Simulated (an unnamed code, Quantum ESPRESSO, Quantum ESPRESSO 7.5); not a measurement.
## Al(111) under a row of overlayers

Aim: how a monolayer of each of several elements shifts the work function of Al(111).

Calculated with Quantum ESPRESSO 7.5; plane-wave DFT, PBE, GBRV ultrasoft pseudopotentials (geometry by the unnamed code with PAW datasets; geometry under PBE).

Experimental background.

“Properties of real metallic surfaces: Effects of density functional semilocality and van der Waals nonlocality” (2017, arxiv:1702.08515) quotes from earlier work for Al (clean (111) face): work function (clean (111) face) 4.32 eV.

## (1) Set-up

The cell holds 5 atoms: 5 Al. Its edges and angles: a = 2.864 Å, b = 2.864 Å, c = 25.353 Å, α = 90.0°, β = 90.0°, γ = 60.0°. It derives from Al. Vacuum lies along c.

This is the clean slab. Each overlayer is one atom a surface cell, set on the fcc site and held there by symmetry.

This run has no spin polarisation although its electron count is odd. A spin-polarised state was not tried and may lie lower.

## (2) Relaxation with the unnamed code, clean face

A relaxation in the unnamed code fixes the structure of this slab for the runs on it.

input.yaml reads:

```yaml
crystal:
  lattice:
    - [2.8637824638, 0.0, 0.0]
    - [1.4318912319, 2.4801083646, 0.0]
    - [0.0, 0.0, 25.3530743609]
  atoms:
    - { symbol: Al, position: [0.6666666667, 0.6666666667, 0.315543586] }
    - { symbol: Al, position: [0.0, 0.0, 0.407771793] }
    - { symbol: Al, position: [0.3333333333, 0.3333333333, 0.5] }
    - { symbol: Al, position: [0.6666666667, 0.6666666667, 0.592228207] }
    - { symbol: Al, position: [0.0, 0.0, 0.684456414] }
kpoints:
  mp_grid: { grid: [12, 12, 1] }
hamiltonian:
  xc: pbe
scf:
  occupations: { method: fermi_dirac, width: 0.1 }
  convergence: { dr2_threshold: 1.0e-08 }
efield:
  axis: 3
  dipole_correction: true
  ramp_position: 0.97
  ramp_width: 0.04
relax:
  f_tol: 0.01
  constraints: [{ sites: [0, 1, 2] }]
output:
  write_potential: true
  write_density: true
  volumetric_format: npy
```

Launch:

```bash
$ dft run input.yaml --threads 2 --pin off --max-ram 4096MiB --backend cpu --events-out ev --progress --plain --runs-dir out
```

Numbers of over 12 decimals in the logs are rounded to 6 here.

Log:

```text
Engine: dft, aarch64-unknown-linux-gnu
Pseudopotentials: kind: paw
Pseudopotential: Al, paw, valence charge 3, recommended cutoff 420 eV (normal), Al.paw
Functional definition: PBE
  parameter kappa = 0.804
  parameter beta = 0.066725
  exchange = pbe_x(kappa = kappa, mu = beta*pi^2/3)
  correlation = pbe_c(beta = beta)
Crystal: 5 atoms, lattice volume = 180.070 Å³
Basis set: ecut = 420 eV, 3541 PW (Γ), exchange–correlation on 40×40×360 points (8 copies of the dense FFT grid, shifted against one another)
Bands: 13, of which v1, the nominal top of the filled ones, is band 8 counted from 1 (7 counted from 0)
Symmetry: 6 space group operations
k-points: 19 of 144 (time reversal used)
Non-local potential: Al, projectors of the file, l = 0: 2, l = 1: 2, l = 2: 1
PAW form: soft (Blöchl's): semilocal exchange-correlation on the pseudo side does not see the compensation charge
PAW one-centre angular grid: Al, 110 points (default); XC on 64 Gauss nodes
Initial density: superposition of atomic densities (neutral atoms: chi_scale 0, normalization atom), corrected by the library's trained network
Initial wavefunctions: pseudopotential atomic-orbital guess
Functional: x = pbe(κ = 0.804, μ = 0.219515), c = pbe(β = 0.066725)
SCF iter   1: F=—  HF=-2686.826060 eV  |F-HF|=—  |Δ(HF+E_count)|=         —  Δρ=1.14e-3  dr2=3.70e-2  ethr=1.77e-3  p=0.000 e·Å  D=3.20e-4 V/Å  ΔV_dip=-0.01 eV  dr2_dipole=7.58e-5  V_vac-E_F(+/−)=3.97/3.98 eV  ⟨swp⟩=8.4  Hψ=2039  notcnv=0
efield: sawtooth ramp at fractional position 0.9700 (set: `efield.ramp_position`, or a place that a band, a saddle search or an elastic batch's reference lends), width 0.0400; the density the first Hamiltonian is built on has a dipole p = 0.000 e·Å; the dipole correction subtracts the counter field D = 3.20e-4 V/Å, which shifts the + side's vacuum level by -0.01 eV against the − side's; the planar-averaged density in the ramp window peaks in size at 9.1e-6 e/Å³
preconditioner: auto → LDOS  [metal: Δε(μ)=0.128 eV  Ē_g=6.771 eV  σ=0.100 eV  W_gap=0.31  n_scr=14 (ndim 8)  ℏωp=10.7 eV  f_vac=0.439  D(μ)=2.11/eV (n_scr^D=10)  β→1.0]
SCF iter   2: F=—  HF=-2686.824519 eV  |F-HF|=—  |Δ(HF+E_count)|=   1.54e-3  Δρ=3.28e-4  dr2=4.51e-4  ethr=2.47e-4  p=-0.000 e·Å  D=-6.21e-6 V/Å  ΔV_dip=0.00 eV  dr2_dipole=3.52e-6  V_vac-E_F(+/−)=4.11/4.10 eV  ⟨swp⟩=1.5  Hψ=438  notcnv=0  defer=5
SCF iter   3: F=—  HF=-2686.824647 eV  |F-HF|=—  |Δ(HF+E_count)|=   1.28e-4  Δρ=7.18e-5  dr2=9.28e-5  ethr=3.01e-6  p=0.000 e·Å  D=1.90e-5 V/Å  ΔV_dip=-0.00 eV  dr2_dipole=7.87e-9  V_vac-E_F(+/−)=4.12/4.12 eV  ⟨swp⟩=2.3  Hψ=440  notcnv=0  defer=5
SCF iter   4: F=—  HF=-2686.824624 eV  |F-HF|=—  |Δ(HF+E_count)|=   2.26e-5  Δρ=1.87e-5  dr2=5.79e-6  ethr=6.19e-7  p=0.000 e·Å  D=5.35e-6 V/Å  ΔV_dip=-0.00 eV  dr2_dipole=1.14e-8  V_vac-E_F(+/−)=4.12/4.12 eV  ⟨swp⟩=1.5  Hψ=271  notcnv=0  defer=5
SCF iter   5: F=—  HF=-2686.824625 eV  |F-HF|=—  |Δ(HF+E_count)|=   3.97e-7  Δρ=3.43e-6  dr2=5.19e-8  ethr=3.86e-8  p=0.000 e·Å  D=2.28e-6 V/Å  ΔV_dip=-0.00 eV  dr2_dipole=4.49e-10  V_vac-E_F(+/−)=4.12/4.12 eV  ⟨swp⟩=2.2  Hψ=334  notcnv=0  defer=5
SCF iter   6: F=-2686.824625 eV  HF=-2686.824625 eV  |F-HF|=4.81e-10  |Δ(HF+E_count)|=   1.41e-7  Δρ=1.10e-6  dr2=5.82e-9  ethr=6.67e-11  p=0.000 e·Å  D=7.51e-7 V/Å  ΔV_dip=-0.00 eV  dr2_dipole=3.64e-12  V_vac-E_F(+/−)=4.12/4.12 eV  ⟨swp⟩=9.9  Hψ=1666  notcnv=0
SCF 1 converged in 6 iterations: F = -2686.824625 eV  dr2 = 5.82e-9
  greatest PAW one-centre occupation: 0.462 electrons in one spin orbital (limit 2), on the Al atom at site 4 (counted from 0), in its partial waves of l = 0
relax step   1: F+E_penalty+E_count = -2686.82462478 eV  Δ(F+E_penalty+E_count) = +0.000e0 eV  max|allowed force component| = 7.746e-2 eV/Å  Δτ_max = 0.0000 Å  (6 SCF iters, accepted)
Initial density: handed on by an earlier stage of this run
Initial wavefunctions: those handed on with the density
iter 1 solved again at ethr=3.83e-5 eV; its pass at ethr=3.10e-3 eV (dr2=5.75e-3 eV) is discarded
SCF iter   1: F=—  HF=-2686.825877 eV  |F-HF|=—  |Δ(HF+E_count)|=         —  Δρ=4.63e-4  dr2=5.41e-3  ethr=3.83e-5  p=0.000 e·Å  D=7.50e-7 V/Å  ΔV_dip=-0.00 eV  dr2_dipole=1.30e-3  V_vac-E_F(+/−)=4.12/4.12 eV  ⟨swp⟩=1.2  Hψ=1038  notcnv=0  defer=5
efield: sawtooth ramp at fractional position 0.9700 (set: `efield.ramp_position`, or a place that a band, a saddle search or an elastic batch's reference lends), width 0.0400; the density the first Hamiltonian is built on has a dipole p = 0.000 e·Å; the dipole correction subtracts the counter field D = 7.50e-7 V/Å, which shifts the + side's vacuum level by -0.00 eV against the − side's; the planar-averaged density in the ramp window peaks in size at 3.6e-7 e/Å³
preconditioner: auto → LDOS  [metal: Δε(μ)=0.093 eV  Ē_g=6.757 eV  σ=0.100 eV  W_gap=0.23  n_scr=14 (ndim 8)  ℏωp=10.7 eV  f_vac=0.438  D(μ)=2.12/eV (n_scr^D=10)  β→1.0]
SCF iter   2: F=—  HF=-2686.825403 eV  |F-HF|=—  |Δ(HF+E_count)|=   4.75e-4  Δρ=3.17e-4  dr2=6.83e-4  ethr=3.61e-5  p=-0.000 e·Å  D=-1.12e-4 V/Å  ΔV_dip=0.00 eV  dr2_dipole=6.20e-6  V_vac-E_F(+/−)=4.12/4.12 eV  ⟨swp⟩=2.4  Hψ=369  notcnv=0  defer=5
SCF iter   3: F=—  HF=-2686.825333 eV  |F-HF|=—  |Δ(HF+E_count)|=   6.99e-5  Δρ=5.30e-5  dr2=3.00e-5  ethr=4.55e-6  p=0.000 e·Å  D=2.70e-4 V/Å  ΔV_dip=-0.01 eV  dr2_dipole=1.04e-6  V_vac-E_F(+/−)=4.11/4.12 eV  ⟨swp⟩=2.2  Hψ=388  notcnv=0  defer=5
SCF iter   4: F=—  HF=-2686.825291 eV  |F-HF|=—  |Δ(HF+E_count)|=   4.20e-5  Δρ=1.32e-5  dr2=7.38e-7  ethr=2.00e-7  p=0.000 e·Å  D=2.62e-4 V/Å  ΔV_dip=-0.01 eV  dr2_dipole=5.75e-8  V_vac-E_F(+/−)=4.11/4.12 eV  ⟨swp⟩=2.3  Hψ=392  notcnv=0  defer=5
SCF iter   5: F=—  HF=-2686.825292 eV  |F-HF|=—  |Δ(HF+E_count)|=   1.64e-6  Δρ=2.97e-6  dr2=3.64e-8  ethr=4.92e-9  p=0.000 e·Å  D=2.77e-4 V/Å  ΔV_dip=-0.01 eV  dr2_dipole=6.39e-11  V_vac-E_F(+/−)=4.11/4.12 eV  ⟨swp⟩=2.4  Hψ=386  notcnv=0  defer=5
SCF iter   6: F=-2686.825292 eV  HF=-2686.825292 eV  |F-HF|=3.97e-9  |Δ(HF+E_count)|=   3.42e-8  Δρ=6.91e-7  dr2=1.26e-9  ethr=6.67e-11  p=0.000 e·Å  D=2.78e-4 V/Å  ΔV_dip=-0.01 eV  dr2_dipole=3.16e-11  V_vac-E_F(+/−)=4.11/4.12 eV  ⟨swp⟩=9.3  Hψ=1584  notcnv=0
SCF 2 converged in 6 iterations: F = -2686.825292 eV  dr2 = 1.26e-9
relax step   2: F+E_penalty+E_count = -2686.82529234 eV  Δ(F+E_penalty+E_count) = -6.676e-4 eV  max|allowed force component| = 2.414e-2 eV/Å  Δτ_max = 0.0183 Å  (6 SCF iters, accepted)
SCF iter   1: F=—  HF=-2686.825424 eV  |F-HF|=—  |Δ(HF+E_count)|=         —  Δρ=1.11e-4  dr2=3.17e-4  ethr=1.90e-5  p=0.000 e·Å  D=2.78e-4 V/Å  ΔV_dip=-0.01 eV  dr2_dipole=7.61e-5  V_vac-E_F(+/−)=4.11/4.12 eV  ⟨swp⟩=2.5  Hψ=697  notcnv=0  defer=5
efield: sawtooth ramp at fractional position 0.9700 (set: `efield.ramp_position`, or a place that a band, a saddle search or an elastic batch's reference lends), width 0.0400; the density the first Hamiltonian is built on has a dipole p = 0.000 e·Å; the dipole correction subtracts the counter field D = 2.78e-4 V/Å, which shifts the + side's vacuum level by -0.01 eV against the − side's; the planar-averaged density in the ramp window peaks in size at 4.1e-7 e/Å³
preconditioner: auto → LDOS  [metal: Δε(μ)=0.090 eV  Ē_g=6.760 eV  σ=0.100 eV  W_gap=0.22  n_scr=14 (ndim 8)  ℏωp=10.7 eV  f_vac=0.439  D(μ)=2.14/eV (n_scr^D=10)  β→1.0]
SCF iter   2: F=—  HF=-2686.825397 eV  |F-HF|=—  |Δ(HF+E_count)|=   2.64e-5  Δρ=7.68e-5  dr2=3.83e-5  ethr=2.11e-6  p=0.000 e·Å  D=3.02e-4 V/Å  ΔV_dip=-0.01 eV  dr2_dipole=7.12e-8  V_vac-E_F(+/−)=4.11/4.12 eV  ⟨swp⟩=1.5  Hψ=444  notcnv=0  defer=5
SCF iter   3: F=—  HF=-2686.825360 eV  |F-HF|=—  |Δ(HF+E_count)|=   3.70e-5  Δρ=1.18e-5  dr2=1.48e-6  ethr=2.55e-7  p=0.000 e·Å  D=2.18e-4 V/Å  ΔV_dip=-0.01 eV  dr2_dipole=7.20e-8  V_vac-E_F(+/−)=4.12/4.12 eV  ⟨swp⟩=2.4  Hψ=394  notcnv=0  defer=5
SCF iter   4: F=—  HF=-2686.825359 eV  |F-HF|=—  |Δ(HF+E_count)|=   9.96e-7  Δρ=2.85e-6  dr2=3.60e-8  ethr=9.88e-9  p=0.000 e·Å  D=2.19e-4 V/Å  ΔV_dip=-0.01 eV  dr2_dipole=2.57e-9  V_vac-E_F(+/−)=4.12/4.12 eV  ⟨swp⟩=2.3  Hψ=385  notcnv=0  defer=5
SCF iter   5: F=-2686.825359 eV  HF=-2686.825359 eV  |F-HF|=2.47e-9  |Δ(HF+E_count)|=   2.90e-8  Δρ=7.34e-7  dr2=1.76e-9  ethr=6.67e-11  p=0.000 e·Å  D=2.15e-4 V/Å  ΔV_dip=-0.01 eV  dr2_dipole=6.79e-12  V_vac-E_F(+/−)=4.12/4.12 eV  ⟨swp⟩=9.4  Hψ=1552  notcnv=0
SCF 3 converged in 5 iterations: F = -2686.825359 eV  dr2 = 1.76e-9
relax step   3: F+E_penalty+E_count = -2686.82535927 eV  Δ(F+E_penalty+E_count) = -6.693e-5 eV  max|allowed force component| = 6.446e-4 eV/Å  Δτ_max = 0.0038 Å  (5 SCF iters, accepted)
NSCF: frozen V_eff on 19 k-points
the band table was solved once a step of the walk had ended and its energy, with any forces and stress, was formed, with the checks that follow a solve (2343 applications of the Hamiltonian). They found nothing against the state; the energy, forces and stress were not computed again (output.eigenvalues in the input reference)
WARN: The output density's exchange-correlation potential varies sharply where the density is thin. Do not read a vacuum level from v_tot or v_xc, or from such a field of the output density. On a cell that repeats whose density bears no net charge and no dipole along the vacuum's axis use v_es (v_loc + v_h of the components); under efield.dipole_correction with no amplitude use v_es + v_field, which holds any externa [...]
SCF converged after 5 iterations
Free energy (F): -2686.825359 eV
Harris-Foulkes:  -2686.825359 eV  (|F-HF|=2.47e-9)
Internal energy: -2686.756086 eV  (E = F + TS)
E sigma→0 (E₀):  -2686.790723 eV
Entropy (-TS):   -0.069273 eV (-13.855 meV/atom)
Fermi energy:    1.465533 eV
Dipole field:    D = 0.000211 V/Å  (p = 0.000210 e·Å, saw-weighted, corrected)
Work function:   Φ+ = 4.1155 eV   Φ− = 4.1208 eV
Levels:          The Fermi level and band energies are counted from a zero that moves with the ramp; work functions are not
--- Per-component energies (eV) ---
  E_band       = -41.031386
  E_kinetic    = 109.612306
  E_local      = -3487.417356  (includes V_loc(G=0)·N_el)
  E_nonlocal   = 51.955049
  E_hartree    = 1722.258931
  E_xc         = -196.263795
  E_vxc        = -141.551363  (∫ρ·V_xc dr)
  E_paw        = -2336.482296  (= ΣΔE_a)
  E_vpaw       = -18.147027  (= ΣTr[D̂ρ^β])
  E_aug_tail   = -0.000011  (compensation charges beyond the density's cutoff)
  E_efield     = 0.000000  (sawtooth field / dipole correction)
  E_vefield    = -0.000806  (∫n·V_field dr)
  E_ewald      = 1449.581085
  E_smearing   = -0.069273  (= −TS)
  E_closure    = 0.000000  (closes the sum)
  Σ components = -2686.825359   (vs F -2686.825359, Δ=0.00e0)
--- Forces (eV/Å), atoms counted from 1 ---
  atom   1  Al     0.00000000     0.00000000    -0.05532792
  atom   2  Al     0.00000000     0.00000000     0.07598101
  atom   3  Al    -0.00000000     0.00000000    -0.02100335
  atom   4  Al    -0.00000000    -0.00000000    -0.00029237
  atom   5  Al    -0.00000000    -0.00000000     0.00064456
  max |Σ_I F_I| component: 1.93e-6 eV/Å
--- Band table (eV; the first three rows and the last of 19) ---
  k-point 0: bands = [... 4 lower, -4.1557, -2.1057, 0.3065, 2.6626, 4.4940, 5.4646, 5.7282, 7.2196, ... 1 higher]
  k-point 1: bands = [... 4 lower, -3.9918, -1.9493, 0.4624, 2.8160, 4.6516, 5.6270, 5.8909, 7.3702, ... 1 higher]
  k-point 2: bands = [... 4 lower, -3.5021, -1.4811, 0.9256, 3.2616, 5.0930, 6.0709, 6.3305, 6.7648, ... 1 higher]
  k-point 18: bands = [... 4 lower, -0.9265, -0.9179, -0.1041, -0.0942, 0.4034, 1.1825, 2.1224, 2.1330, ... 1 higher]
--- Relaxed structure (3 steps of the walk, 3 accepted, 0 SCFs on fresh bases) ---
  F+E_penalty+E_count = -2686.82535927 eV   max|allowed force component| = 6.446e-4 eV/Å
  atoms:
    - { symbol: Al, position: [0.666667, 0.666667, 0.315543586] }
    - { symbol: Al, position: [0.0, 0.0, 0.407771793] }
    - { symbol: Al, position: [0.333333, 0.333333, 0.5] }
    - { symbol: Al, position: [0.666667, 0.666667, 0.591899] }
    - { symbol: Al, position: [3.742622955816833e-19, 0, 0.685028] }
```

Elapsed: 5 s, on 2 threads of Arm Neoverse V2, shared host; peak memory 0.35 GiB.

The steps of the relaxation:

```
step  energy less that of the first step (eV)  largest force component (eV/Å)
   1                                   0.0000                          0.0775
   2                                  -0.0007                          0.0241
   3                                  -0.0007                          0.0006
```

The atoms that moved most (Å):

```
atom     dx     dy      dz  length
 Al5  0.000  0.000   0.014   0.014
 Al4  0.000  0.000  -0.008   0.008
```

The relaxed structure:

```xyz
5
Lattice="2.8638 0.0000 0.0000 1.4319 2.4801 0.0000 0.0000 0.0000 25.3531" Properties=species:S:1:pos:R:3
Al    2.8638    1.6534    8.0000
Al    0.0000    0.0000   10.3383
Al    1.4319    0.8267   12.6765
Al    2.8638    1.6534   15.0065
Al    0.0000    0.0000   17.3676
```

 Held were the atoms numbered 1, 2 and 3; the forces quoted are those on the free ones.

This step gave:

| Property | Result |
| --- | --- |
| free energy | -2686.8254 eV |
| energy at zero smearing | -2686.7907 eV |
| smearing term TS | 0.06927 eV |
| Fermi energy | 1.466 eV |
| symmetry operations | 6 |
| work function of the upper face | 4.115 eV |
| work function of the lower face | 4.121 eV |
| dipole along the normal | 2.10e-4 e·Å |

(Continued in part 2 of 7.)

[Logs are printed without paths, hosts, clocks, repeated set-up lines and the standing remarks that a program may print on its own settings, such as how far it seeks lower states.]

[Hosts, paths, dates, database ids (printed as entryN), source tags and the programs' standing remarks are cut or masked in the printed files.]

[Maps of the electrostatic potential energy from the unnamed code leave out the sawtooth potential of an applied field or a dipole correction, so their vacuum need not be flat; planar profiles and work functions include it.]
